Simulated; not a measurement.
# AlP (F-43m): modes against biaxial strain in the (111) plane

Aim: how do the optical modes of AlP (F-43m) shift and split under this strain?

Method: DFT LDA, scalar-relativistic, plane waves, PAW; PAW set soft_1.

The database entry behind the starting cell differs from later determinations by our own check (0.1 to 0.3 % short, probably kX units), so it need not match the best structure at ambient conditions.

### 1. Starting point

It takes space group F-43m (No. 216, cubic). Conventional cell: a = 5.451 Å, b = 5.451 Å, c = 5.451 Å, α = 90.00°, β = 90.00°, γ = 90.00°. Nearest to Al lie 4 P at 2.36 Å. Nearest to P lie 4 Al at 2.36 Å. Farther neighbours are not listed.

### 2. Bringing the structure to rest

Harmonic phonons are second derivatives at a point where the forces vanish, and they are wanted at zero stress, so atoms and cell are relaxed first.

input.yaml

```yaml
crystal:
  lattice:
    - [0.0, 2.7255, 2.7255]
    - [2.7255, 0.0, 2.7255]
    - [2.7255, 2.7255, 0.0]
  atoms:
    - { symbol: Al, position: [0.0, 0.0, 0.0] }
    - { symbol: P, position: [0.75, 0.75, 0.75] }
kpoints:
  mp_grid: { grid: [8, 8, 8] }
hamiltonian:
  xc: lda
  pseudopotentials: { kind: paw, paw: { folder: soft_1 }, xc_functional: pbe }
scf:
  occupations: { method: gaussian, width: 0.02 }
output:
  forces: true
  stress: true
  eigenvalues: true
relax:
  adjacent_minimum: "off"
  f_tol: 0.005
  max_steps: 80
  cell: { stress_tol: 0.05 }
```

Command:

```bash
$ dft run input.yaml --threads 4 --pin off --max-ram 10240MiB --backend cpu --events-out ev --progress --plain --runs-dir out
```

Numbers of over 12 decimals in the logs are rounded to 6 here.

What it wrote:

```text
Engine: dft, x86_64-unknown-linux-gnu
Pseudopotentials: kind: paw
Pseudopotential: Al, paw, valence charge 3, recommended cutoff 420 eV (normal), soft_1/Al.paw
Pseudopotential: P, paw, valence charge 5, recommended cutoff 420 eV (normal), soft_1/P.paw
Functional definition: SPW92
  exchange = slater_x
  correlation = pw_c
Crystal: 2 atoms, lattice volume = 40.492 Å³
Basis set: ecut = 420 eV, 749 PW (Γ)
Bands: 8, of which v1, the nominal top of the filled ones, is band 4 counted from 1 (3 counted from 0)
Symmetry: 24 space group operations
Space group: F-43m (ITA 216), of the structure as read, at distance tolerance 3.4e-5 Å
k-points: 29 of 512 (time reversal used)
Non-local potential: Al, projectors of the file, l = 0: 2, l = 1: 2, l = 2: 1
Non-local potential: P, projectors of the file, l = 0: 2, l = 1: 2, l = 2: 1
PAW form: soft (Blöchl's): semilocal exchange-correlation on the pseudo side does not see the compensation charge
PAW frozen core: Al, regenerated for the run's functional, and the local potential with it (the file was generated under x = pbe(κ = 0.804, μ = 0.219515), c = pbe(β = 0.066725))
PAW frozen core: P, regenerated for the run's functional, and the local potential with it (the file was generated under x = pbe(κ = 0.804, μ = 0.219515), c = pbe(β = 0.066725))
PAW one-centre angular grid: Al, 110 points (default); XC on 64 Gauss nodes
PAW one-centre angular grid: P, 110 points (default); XC on 64 Gauss nodes
Initial density: superposition of atomic densities (chi_scale 0.1, normalization cell, long waves kept (reshape's long-wave potential 0.00 eV rms))
Initial wavefunctions: pseudopotential atomic-orbital guess
Functional: x = slater, c = lda
SCF iter   1: F=—  HF=-1240.417990 eV  |F-HF|=—  |Δ(HF+E_count)|=         —  Δρ=4.47e-2  dr2=1.06e0  ethr=3.10e-3  ⟨swp⟩=6.4  Hψ=2305  notcnv=0
preconditioner: auto → none  [insulator: Δε(μ)=2.144 eV  Ē_g=10.197 eV  σ=0.020 eV  W_gap=1.00  n_scr=8 (ndim 8)  ℏωp=16.5 eV  f_vac=0.000  D(μ)=0.00/eV (n_scr^D=0)  ε∞_Penn≈3.6]
SCF iter   2: F=—  HF=-1240.071000 eV  |F-HF|=—  |Δ(HF+E_count)|=   3.47e-1  Δρ=1.79e-2  dr2=9.11e-2  ethr=3.10e-3  ⟨swp⟩=3.4  Hψ=750  notcnv=0
SCF iter   3: F=—  HF=-1240.042630 eV  |F-HF|=—  |Δ(HF+E_count)|=   2.84e-2  Δρ=5.96e-3  dr2=1.13e-2  ethr=1.14e-3  ⟨swp⟩=2.1  Hψ=348  notcnv=0
SCF iter   4: F=—  HF=-1240.039157 eV  |F-HF|=—  |Δ(HF+E_count)|=   3.47e-3  Δρ=5.13e-4  dr2=1.10e-4  ethr=1.41e-4  ⟨swp⟩=2.9  Hψ=388  notcnv=0
SCF iter   5: F=—  HF=-1240.039134 eV  |F-HF|=—  |Δ(HF+E_count)|=   2.37e-5  Δρ=4.45e-5  dr2=8.83e-7  ethr=1.37e-6  ⟨swp⟩=2.6  Hψ=353  notcnv=0
SCF iter   6: F=—  HF=-1240.039133 eV  |F-HF|=—  |Δ(HF+E_count)|=   7.45e-7  Δρ=1.56e-5  dr2=7.44e-8  ethr=1.25e-9  ⟨swp⟩=7.9  Hψ=1527  notcnv=0
SCF iter   7: F=-1240.039133 eV  HF=-1240.039133 eV  |F-HF|=3.74e-10  |Δ(HF+E_count)|=   2.34e-8  Δρ=1.45e-6  dr2=8.05e-10  ethr=9.30e-10  ⟨swp⟩=2.9  Hψ=860  notcnv=0
SCF 1 converged in 7 iterations: F = -1240.039133 eV  dr2 = 8.05e-10
  greatest PAW one-centre occupation: 0.770 electrons in one spin orbital (limit 2), on the P atom at site 1 (counted from 0), in its partial waves of l = 0
relax step   1: F+E_penalty+E_count = -1240.03913304 eV  Δ(F+E_penalty+E_count) = +0.000e0 eV  max|allowed force component| = 1.480e-16 eV/Å  Δτ_max = 0.0000 Å  P = -0.831 GPa  Ω = 40.492 Å³  (7 SCF iters, dr2 threshold 1.00e-7 eV, accepted)
Crystal: 2 atoms, lattice volume = 40.212 Å³
Initial density: handed on by an earlier stage of this run
Initial wavefunctions: those handed on with the density
iter 1 solved again at ethr=1.44e-6 eV; its pass at ethr=3.10e-3 eV (dr2=1.16e-4 eV) is discarded
SCF iter   1: F=—  HF=-1240.040131 eV  |F-HF|=—  |Δ(HF+E_count)|=         —  Δρ=4.18e-4  dr2=1.17e-4  ethr=1.44e-6  ⟨swp⟩=2.4  Hψ=2245  notcnv=0
preconditioner: auto → none  [insulator: Δε(μ)=1.431 eV  Ē_g=9.942 eV  σ=0.020 eV  W_gap=1.00  n_scr=8 (ndim 8)  ℏωp=16.6 eV  f_vac=0.000  D(μ)=0.00/eV (n_scr^D=0)  ε∞_Penn≈3.8]
SCF iter   2: F=—  HF=-1240.040087 eV  |F-HF|=—  |Δ(HF+E_count)|=   4.42e-5  Δρ=1.38e-4  dr2=8.42e-6  ethr=1.44e-6  ⟨swp⟩=2.3  Hψ=352  notcnv=0
SCF iter   3: F=—  HF=-1240.040083 eV  |F-HF|=—  |Δ(HF+E_count)|=   3.95e-6  Δρ=3.72e-5  dr2=6.96e-7  ethr=1.05e-7  ⟨swp⟩=2.0  Hψ=327  notcnv=0
SCF iter   4: F=-1240.040083 eV  HF=-1240.040083 eV  |F-HF|=9.11e-9  |Δ(HF+E_count)|=   3.10e-7  Δρ=7.74e-6  dr2=1.80e-8  ethr=2.50e-9  ⟨swp⟩=6.5  Hψ=1351  notcnv=0
SCF 2 converged in 4 iterations: F = -1240.040083 eV  dr2 = 1.80e-8
relax step   2: F+E_penalty+E_count = -1240.04008281 eV  Δ(F+E_penalty+E_count) = -9.498e-4 eV  max|allowed force component| = 6.708e-17 eV/Å  Δτ_max = 0.0000 Å  P = -0.220 GPa  Ω = 40.212 Å³  energy of the carried Pulay correction = +2.813e-5 eV  (4 SCF iters, dr2 threshold 2.00e-7 eV, accepted)
Crystal: 2 atoms, lattice volume = 40.112 Å³
iter 1 solved again at ethr=1.87e-7 eV; its pass at ethr=3.10e-3 eV (dr2=1.50e-5 eV) is discarded
SCF iter   1: F=—  HF=-1240.040167 eV  |F-HF|=—  |Δ(HF+E_count)|=         —  Δρ=1.51e-4  dr2=1.51e-5  ethr=1.87e-7  ⟨swp⟩=2.4  Hψ=2207  notcnv=0
preconditioner: auto → none  [insulator: Δε(μ)=1.421 eV  Ē_g=9.952 eV  σ=0.020 eV  W_gap=1.00  n_scr=8 (ndim 8)  ℏωp=16.6 eV  f_vac=0.000  D(μ)=0.00/eV (n_scr^D=0)  ε∞_Penn≈3.8]
SCF iter   2: F=—  HF=-1240.040161 eV  |F-HF|=—  |Δ(HF+E_count)|=   5.72e-6  Δρ=5.14e-5  dr2=1.13e-6  ethr=1.87e-7  ⟨swp⟩=2.2  Hψ=350  notcnv=0
SCF iter   3: F=-1240.040160 eV  HF=-1240.040160 eV  |F-HF|=5.96e-8  |Δ(HF+E_count)|=   5.35e-7  Δρ=1.40e-5  dr2=9.75e-8  ethr=1.51e-9  ⟨swp⟩=6.8  Hψ=1404  notcnv=0
SCF 3 converged in 3 iterations: F = -1240.040160 eV  dr2 = 9.75e-8
relax step   3: F+E_penalty+E_count = -1240.04016041 eV  Δ(F+E_penalty+E_count) = -7.760e-5 eV  max|allowed force component| = 6.939e-17 eV/Å  Δτ_max = 0.0000 Å  P = +0.003 GPa  Ω = 40.112 Å³  energy of the carried Pulay correction = +3.821e-5 eV  (3 SCF iters, dr2 threshold 1.21e-7 eV, accepted)
Initial wavefunctions: pseudopotential atomic-orbital guess (no wavefunctions were taken with the density)
iter 1 solved again at ethr=4.15e-7 eV; its pass at ethr=3.10e-3 eV (dr2=3.32e-5 eV) is discarded
SCF iter   1: F=—  HF=-1240.040120 eV  |F-HF|=—  |Δ(HF+E_count)|=         —  Δρ=1.46e-5  dr2=9.32e-8  ethr=4.15e-7  ⟨swp⟩=3.3  Hψ=3086  notcnv=0
preconditioner: auto → none  [insulator: Δε(μ)=1.419 eV  Ē_g=9.951 eV  σ=0.020 eV  W_gap=1.00  n_scr=8 (ndim 8)  ℏωp=16.6 eV  f_vac=0.000  D(μ)=0.00/eV (n_scr^D=0)  ε∞_Penn≈3.8]
SCF iter   2: F=—  HF=-1240.040120 eV  |F-HF|=—  |Δ(HF+E_count)|=   3.80e-7  Δρ=7.60e-6  dr2=1.61e-8  ethr=1.16e-9  ⟨swp⟩=2.8  Hψ=357  notcnv=0
SCF iter   3: F=—  HF=-1240.040120 eV  |F-HF|=—  |Δ(HF+E_count)|=   5.51e-9  Δρ=1.77e-6  dr2=2.02e-9  ethr=2.01e-10  ⟨swp⟩=2.2  Hψ=322  notcnv=0
SCF iter   4: F=—  HF=-1240.040120 eV  |F-HF|=—  |Δ(HF+E_count)|=  6.73e-10  Δρ=2.99e-7  dr2=2.23e-11  ethr=2.52e-11  ⟨swp⟩=2.6  Hψ=342  notcnv=0
SCF iter   5: F=-1240.040120 eV  HF=-1240.040120 eV  |F-HF|=0.00e0  |Δ(HF+E_count)|=  2.96e-12  Δρ=3.62e-8  dr2=5.56e-13  ethr=1.00e-12  ⟨swp⟩=6.8  Hψ=1224  notcnv=0
SCF 4 converged in 5 iterations: F = -1240.040120 eV  dr2 = 5.56e-13
relax step   4: F+E_penalty+E_count = -1240.04011971 eV  Δ(F+E_penalty+E_count) = +4.070e-5 eV  max|allowed force component| = 5.089e-17 eV/Å  Δτ_max = 0.0000 Å  P = +0.001 GPa  Ω = 40.112 Å³  stress off target by 1.42e-3 GPa  SCF on the basis re-selected at this cell (its energy is not comparable with the rows above)  (5 SCF iters)
basis re-selected at this cell: Δ(F+E_penalty+E_count) = +4.070e-5 eV, ΔP = -0.001 GPa vs the last step (what re-selecting the basis moved, of the pressure what is left beyond the Pulay correction that the steps carried, after the strain that the cell walked since its last selection, with what the two solves' SCF thresholds leave and, on support functions, any second-order correction that the steps lacked; it is no m [...]
SCF converged after 5 iterations
Free energy (F): -1240.040120 eV
Harris-Foulkes:  -1240.040120 eV  (|F-HF|=0.00e0)
Internal energy: -1240.040120 eV  (E = F + TS)
E sigma→0 (E₀):  -1240.040120 eV
Fermi energy:    5.702129 eV
--- Per-component energies (eV) ---
  E_band       = 3.987773
  E_kinetic    = 92.577055
  E_local      = -78.920865  (includes V_loc(G=0)·N_el)
  E_nonlocal   = 44.634651
  E_hartree    = 24.620898
  E_xc         = -110.043375
  E_vxc        = -91.315280  (∫ρ·V_xc dr)
  E_paw        = -974.659608  (= ΣΔE_a)
  E_vpaw       = -12.229575  (= ΣTr[D̂ρ^β])
  E_aug_tail   = -0.000004  (compensation charges beyond the density's cutoff)
  E_ewald      = -238.421940
  E_core_change = 0.173068  (= ΣΔE_core)
  E_smearing   = -0.000000  (= −TS)
  E_closure    = -0.000000  (closes the sum)
  Σ components = -1240.040120   (vs F -1240.040120, Δ=0.00e0)
--- Forces (eV/Å), atoms counted from 1 ---
  atom   1  Al    -0.00000000     0.00000000     0.00000000
  atom   2  P      0.00000000    -0.00000000    -0.00000000
  max |Σ_I F_I| component: 3.01e-17 eV/Å
--- Stress (GPa, compression-positive) ---
        0.001417       0.000000       0.000000
        0.000000       0.001417       0.000000
        0.000000       0.000000       0.001417
  P = ⅓ Tr σ = 0.0014 GPa (0.014 kbar)
--- Band table (eV; the first three rows and the last of 29) ---
  k-point 0: bands = ["-6.5965", "4.9928", "4.9928", "4.9928", "8.2183", "9.4871", "9.4871", "9.4871"]
  k-point 1: bands = ["-6.4206", "3.7409", "4.8414", "4.8414", "8.6304", "9.7737", "9.7737", "10.0205"]
  k-point 2: bands = ["-5.9244", "1.7580", "4.5426", "4.5426", "8.2298", "10.0750", "10.0750", "11.8605"]
  k-point 28: bands = ["-4.1317", "-0.0005", "1.7305", "2.0980", "9.2124", "10.9025", "11.0096", "11.2927"]
--- Relaxed structure (3 steps of the walk, 3 accepted, 1 SCFs on fresh bases) ---
  F+E_penalty+E_count = -1240.04011971 eV   max|allowed force component| = 5.089e-17 eV/Å   (the final SCF, on the basis selected at the relaxed cell)
  cell:  # Å, volume = 40.1120 Å³
    - [0, 2.716949, 2.716949]
    - [2.716949, 0, 2.716949]
    - [2.716949, 2.716949, 0]
  atoms:
    - { symbol: Al, position: [0, 0, 0] }
    - { symbol: P, position: [0.750000, 0.750000, 0.750000] }
```

Elapsed: 1.4 s, on 4 threads of Intel Xeon Platinum 8488C (Sapphire Rapids), shared host; peak memory 0.37 GiB; 4.6 s of CPU time.

Relaxation path:

| step | energy less that of the first step (eV) | largest force component (eV/Å) | pressure (GPa) | volume (Å³) |
| --- | --- | --- | --- | --- |
| 1 | 0.0000 | 0.0000 | -0.83 | 40.49 |
| 2 | -0.0010 | 0.0000 | -0.22 | 40.21 |
| 3 | -0.0010 | 0.0000 | 0.00 | 40.11 |
| 4* | -0.0010 | 0.0000 | 0.00 | 40.11 |

Relaxation steps marked * repeat the geometry before them on a plane-wave basis chosen anew for their cell, so energy and pressure can jump there.

The run keeps the 24 symmetry operations that it works with, so distortions that break them were not tested.

```csv
"conventional cell, symmetrised",before,after,change
a (Å),5.451,5.434,-0.3 %
b (Å),5.451,5.434,-0.3 %
c (Å),5.451,5.434,-0.3 %
volume (Å³/atom),20.25,20.06,-0.9 %
```

The relaxed structure:

```xyz
2
Lattice="0.0000 2.7169 2.7169 2.7169 0.0000 2.7169 2.7169 2.7169 0.0000" Properties=species:S:1:pos:R:3 pbc="T T T"
Al    0.0000    0.0000    0.0000
P     4.0754    4.0754    4.0754
```

Numbers from this step:

| Quantity | Value |
| --- | --- |
| pressure | 0.001417 GPa |
| gap on the k-mesh | 1.419 eV |
| volume per atom | 20.06 Å³ |

In this step the volume went from 20.25 to 20.06 Å³/atom.

### 3. Tight relaxation

A first tight relaxation and response on 8×8×8 k points, not shown, drew a warning on the mesh, so the tight relaxation is repeated on 12×12×12 points.

input.yaml, the sections that differ from step 2:

```yaml
crystal:
  lattice:
    - [0.0, 2.7169490114, 2.7169490114]
    - [2.7169490114, 0.0, 2.7169490114]
    - [2.7169490114, 2.7169490114, 0.0]
  atoms:
    - { symbol: Al, position: [0.0, 0.0, 0.0] }
    - { symbol: P, position: [0.75, 0.75, 0.75] }
kpoints:
  mp_grid: { grid: [12, 12, 12] }
scf:
  occupations: { method: fixed }
relax:
  adjacent_minimum: "off"
  f_tol: 0.001
  max_steps: 60
  cell: { stress_tol: 0.01 }
# hamiltonian, output: as in step 2
```

What it wrote:

```text
[...]
Crystal: 2 atoms, lattice volume = 40.112 Å³
Basis set: ecut = 420 eV, 749 PW (Γ)
Bands: 8, of which v1, the nominal top of the filled ones, is band 4 counted from 1 (3 counted from 0)
Symmetry: 24 space group operations
[...]
k-points: 72 of 1728 (time reversal used)
[...]
P = ⅓ Tr σ = -0.0036 GPa (-0.036 kbar)
--- Band table (eV; the first three rows and the last of 72) ---
[...]
--- Relaxed structure (1 steps of the walk, 1 accepted, 1 SCFs on fresh bases) ---
[...]
cell:  # Å, volume = 40.1120 Å³
    - [0.0, 2.7169490114, 2.7169490114]
    - [2.7169490114, 0.0, 2.7169490114]
    - [2.7169490114, 2.7169490114, 0.0]
  atoms:
    - { symbol: Al, position: [0.0, 0.0, 0.0] }
    - { symbol: P, position: [0.75, 0.75, 0.75] }
[key lines of the parts left out:]
SCF converged after 5 iterations
Free energy (F): -1240.041252 eV
Fermi energy:    4.991891 eV
```

Wall time 1.3 s (4 threads); peak memory 0.38 GiB.

Little changed from the start: no atom moved by 0.005 Å and no cell edge by 0.1 %.

Numbers from this step:

| Quantity | Value |
| --- | --- |
| pressure | -0.003553 GPa |

The forces vanish by symmetry and the pressure is -0.004 GPa, within the tolerances set. The cell now holds 20.06 Å³/atom.

(Continued in part 2 of 3.)

[Logs are printed without paths, hosts, clocks, repeated set-up lines and the standing remarks that a program may print on its own settings, such as how far it seeks lower states.]

[Hosts, paths, dates, database ids (printed as entryN), source tags and the programs' standing remarks are cut or masked in the printed files.]
